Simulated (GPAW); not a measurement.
# Optical response of B2W, part 2 of 2

Aim: the dielectric function of B2W, and the optical constants that follow from it.

GPAW 26.7.0; DFT, PBE, plane-wave PAW (GPAW data sets), scalar-relativistic, RPA, optical limit.

So far. Step 2 (Ground state): There are states at the Fermi level within the smearing, so the occupations stay smeared and the carriers get a Drude term.

**4. Dielectric function, RPA (continued)**

Values under 1 per cm are given as 1; sum at mesh points, not converged in k. Absorption coefficient against photon energy:

| photon energy (eV) | E ∥ x (1/cm) | E ∥ z (1/cm) |
| --- | --- | --- |
| 0.492 | 6.9e5 | 9.8e5 |
| 1.010 | 8.3e5 | 8.7e5 |
| 1.486 | 8.8e5 | 1.1e6 |
| 1.985 | 9.4e5 | 1.2e6 |
| 2.508 | 1.1e6 | 1.3e6 |
| 3.018 | 9.6e5 | 1.3e6 |
| 3.510 | 1.1e6 | 1.3e6 |
| 3.980 | 9.5e5 | 1.2e6 |
| 4.516 | 6.8e5 | 1.0e6 |
| 4.981 | 5.6e5 | 9.2e5 |
| 5.515 | 4.6e5 | 9.0e5 |
| 6.021 | 5.8e5 | 9.8e5 |
| 6.494 | 1.0e6 | 1.1e6 |
| 6.985 | 1.1e6 | 1.4e6 |
| 7.496 | 1.3e6 | 1.3e6 |
| 8.026 | 1.7e6 | 1.6e6 |
| 8.516 | 1.5e6 | 1.4e6 |
| 9.023 | 2.0e6 | 1.8e6 |
| 9.483 | 2.3e6 | 2.2e6 |
| 10.026 | 2.2e6 | 1.8e6 |
| 10.519 | 2.6e6 | 1.9e6 |
| 11.029 | 2.7e6 | 2.1e6 |
| 11.479 | 2.8e6 | 2.7e6 |
| 12.023 | 2.7e6 | 2.7e6 |
| 12.504 | 2.7e6 | 2.9e6 |
| 13.000 | 2.7e6 | 3.2e6 |
| 13.512 | 2.7e6 | 2.7e6 |
| 14.040 | 2.7e6 | 2.6e6 |
| 14.493 | 2.6e6 | 2.6e6 |
| 14.960 | 2.6e6 | 2.7e6 |
| 15.536 | 2.6e6 | 2.6e6 |
| 16.031 | 2.7e6 | 2.4e6 |
| 16.541 | 2.5e6 | 2.3e6 |
| 16.959 | 2.5e6 | 2.4e6 |
| 17.496 | 2.4e6 | 2.3e6 |
| 18.049 | 2.3e6 | 2.1e6 |
| 18.504 | 2.2e6 | 2.3e6 |
| 18.969 | 2.2e6 | 2.1e6 |
| 19.447 | 2.1e6 | 1.9e6 |
| 20.061 | 2.0e6 | 2.0e6 |
| 20.438 | 2.1e6 | 1.9e6 |
| 20.953 | 2.0e6 | 1.8e6 |
| 21.482 | 2.0e6 | 1.7e6 |
| 22.024 | 1.9e6 | 1.8e6 |
| 22.440 | 1.8e6 | 1.7e6 |
| 23.009 | 1.6e6 | 1.5e6 |
| 23.446 | 1.7e6 | 1.5e6 |
| 24.042 | 1.5e6 | 1.6e6 |
| 24.500 | 1.5e6 | 1.3e6 |

The Im ε, E ∥ x has structure finer than the step of the table below, so its rows give means over 1 eV, whole bins alone (the curve runs from 0.305 to 24.8 eV). Peaks (eV: height): without local fields 0.7: 125; with local fields 0.7: 125.

Sum at mesh points, not converged in k. The Im ε, E ∥ x by photon energy; means over each step:

| photon energy (eV) | without local fields | with local fields |
| --- | --- | --- |
| 1 | 65.2 | 65.1 |
| 2 | 25.3 | 25.2 |
| 3 | 11.0 | 10.8 |
| 4 | 4.88 | 4.88 |
| 5 | 3.34 | 3.30 |
| 6 | 5.36 | 5.34 |
| 7 | 8.80 | 8.76 |
| 8 | 9.81 | 9.74 |
| 9 | 10.3 | 10.3 |
| 10 | 8.47 | 8.47 |
| 11 | 7.42 | 7.35 |
| 12 | 5.28 | 5.25 |
| 13 | 3.86 | 3.85 |
| 14 | 2.86 | 2.82 |
| 15 | 2.21 | 2.17 |
| 16 | 1.82 | 1.81 |
| 17 | 1.28 | 1.29 |
| 18 | 0.934 | 0.940 |
| 19 | 0.829 | 0.841 |
| 20 | 0.794 | 0.798 |
| 21 | 0.643 | 0.638 |
| 22 | 0.514 | 0.482 |
| 23 | 0.500 | 0.443 |
| 24 | 0.466 | 0.414 |

Sum at mesh points, not converged in k. The loss function −Im 1/ε at q → 0 by energy loss; read off at these points:

| energy loss (eV) | E ∥ x | E ∥ z |
| --- | --- | --- |
| 1.0 | 0.00707 | 0.00616 |
| 2.0 | 0.0292 | 0.0153 |
| 3.0 | 0.0609 | 0.0306 |
| 4.0 | 0.114 | 0.0465 |
| 4.8 | 0.293 | 0.162 |
| 5.0 | 0.315 | 0.215 |
| 6.0 | 0.0776 | 0.153 |
| 7.0 | 0.0848 | 0.120 |
| 8.0 | 0.0925 | 0.117 |
| 9.0 | 0.0895 | 0.127 |
| 10.0 | 0.120 | 0.172 |
| 11.0 | 0.112 | 0.151 |
| 12.0 | 0.130 | 0.130 |
| 13.0 | 0.151 | 0.0981 |
| 14.0 | 0.179 | 0.169 |
| 15.0 | 0.192 | 0.172 |
| 16.0 | 0.195 | 0.225 |
| 17.0 | 0.259 | 0.285 |
| 18.0 | 0.289 | 0.391 |
| 19.0 | 0.383 | 0.377 |
| 20.0 | 0.516 | 0.592 |
| 21.0 | 0.641 | 0.888 |
| 22.0 | 0.830 | 0.889 |
| 23.0 | 1.43 | 1.65 |
| 24.0 | 1.64 | 1.60 |
| 24.3 | 1.60 | 2.02 |

The reflectivity at normal incidence has structure finer than the step of the table below, so its rows give means over 1 eV, whole bins alone (the curve runs from 0.305 to 24.8 eV). Peaks (eV: height): E ∥ x 3.7: 68.1, 15.0: 57.6, 18.0: 60.9, 18.9: 61.0, 21.6: 55.0; E ∥ z 2.0: 82.7, 2.6: 82.4, 9.5: 47.6, 13.3: 65.9, 17.5: 60.6, 19.0: 60.5, 22.4: 46.7.

Sum at mesh points, not converged in k. Reflectivity at normal incidence against photon energy; means over each step:

| photon energy (eV) | E ∥ x (%) | E ∥ z (%) |
| --- | --- | --- |
| 1 | 84.5 | 88.4 |
| 2 | 73.2 | 77.2 |
| 3 | 67.0 | 76.3 |
| 4 | 55.1 | 68.3 |
| 5 | 21.4 | 40.8 |
| 6 | 25.3 | 30.6 |
| 7 | 33.9 | 33.8 |
| 8 | 38.5 | 34.7 |
| 9 | 42.2 | 37.2 |
| 10 | 43.8 | 37.2 |
| 11 | 48.9 | 35.8 |
| 12 | 53.1 | 46.2 |
| 13 | 53.9 | 59.3 |
| 14 | 53.9 | 56.4 |
| 15 | 53.9 | 58.6 |
| 16 | 55.4 | 59.4 |
| 17 | 56.7 | 55.0 |
| 18 | 56.9 | 52.6 |
| 19 | 53.5 | 54.8 |
| 20 | 48.6 | 47.8 |
| 21 | 50.4 | 44.0 |
| 22 | 51.7 | 42.4 |
| 23 | 43.1 | 36.3 |
| 24 | 40.3 | 32.1 |

From ε follow the optical constants at some laser and lamp lines:

| wavelength (nm) | n x | k x | R (%) x | 1/α x | n z | k z | R (%) z | 1/α z |
| --- | --- | --- | --- | --- | --- | --- | --- | --- |
| 1550 | 4.55 | 11.351 | 88.6 | 11 nm | 2.59 | 11.368 | 92.7 | 11 nm |
| 1064 | 2.93 | 6.671 | 80.4 | 13 nm | 3.21 | 7.646 | 83.1 | 11 nm |
| 633 | 2.18 | 4.870 | 74.2 | 10 nm | 2.33 | 6.478 | 82.5 | 7.8 nm |
| 532 | 2.24 | 4.564 | 71.4 | 9.3 nm | 2.61 | 5.670 | 76.9 | 7.5 nm |
| 450 | 1.29 | 3.750 | 73.3 | 9.6 nm | 1.68 | 4.747 | 77.4 | 7.5 nm |
| 365 | 1.55 | 3.370 | 65.3 | 8.6 nm | 1.29 | 3.714 | 72.9 | 7.8 nm |
| 193 | 2.74 | 1.566 | 33.4 | 9.8 nm | 1.91 | 1.752 | 33.8 | 8.8 nm |

A polished face would reflect 74 % of daylight and look light grey (CIE x = 0.312, y = 0.326 under D65).

**5. What came out**

In words: At this level (PBE, RPA) B2W is a metal. The mesh is too coarse to trust the carriers' weight, the reflectivity or the colour to better than tens of per cent. A polished face would reflect 74 % of daylight and look light grey (CIE x = 0.312, y = 0.326 under D65). The carriers' damping of 0.05 eV is typed, not computed; it shapes the response at the lowest energies. Spin-orbit coupling is left out although heavy atoms are present. The curves end at 25 eV, about where the summed bands run out. In this version of GPAW the matrix elements of the optical limit are incomplete, which can lower ε − 1 by up to a tenth where first-row anions or d states rule, and shift it by more in d metals. GPAW's carrier term has the form −ωp²/(ω + i·rate)², which damps like twice the rate and fails at low energy, so the curves leave the lowest energies out. The sum runs over mesh points 0.13 Å⁻¹ apart with no interpolation, so peaks are partly noise of the mesh, and the Drude plasma energy, a sum over the Fermi surface, isn't converged.

Wall times of the underlying runs (GPAW, PBE, B2W, 3 atoms, cutoff 400 eV), all on 1 thread of Intel Xeon Platinum 8488C (Sapphire Rapids), shared host:

| run | k-mesh | local-field cutoff | wall time |
| --- | --- | --- | --- |
| SCF | 9×9×7 | – | 6.1 s |
| states at fixed density | 18×18×18 | – | 46 s |
| dielectric function | 18×18×18 | 50 eV | 14 s |

Each time is that of one step. Some steps read the files of earlier runs, which need not all be listed here.

[Hosts, paths, dates, database ids (printed as entryN), source tags and the programs' standing remarks are cut or masked in the printed files.]
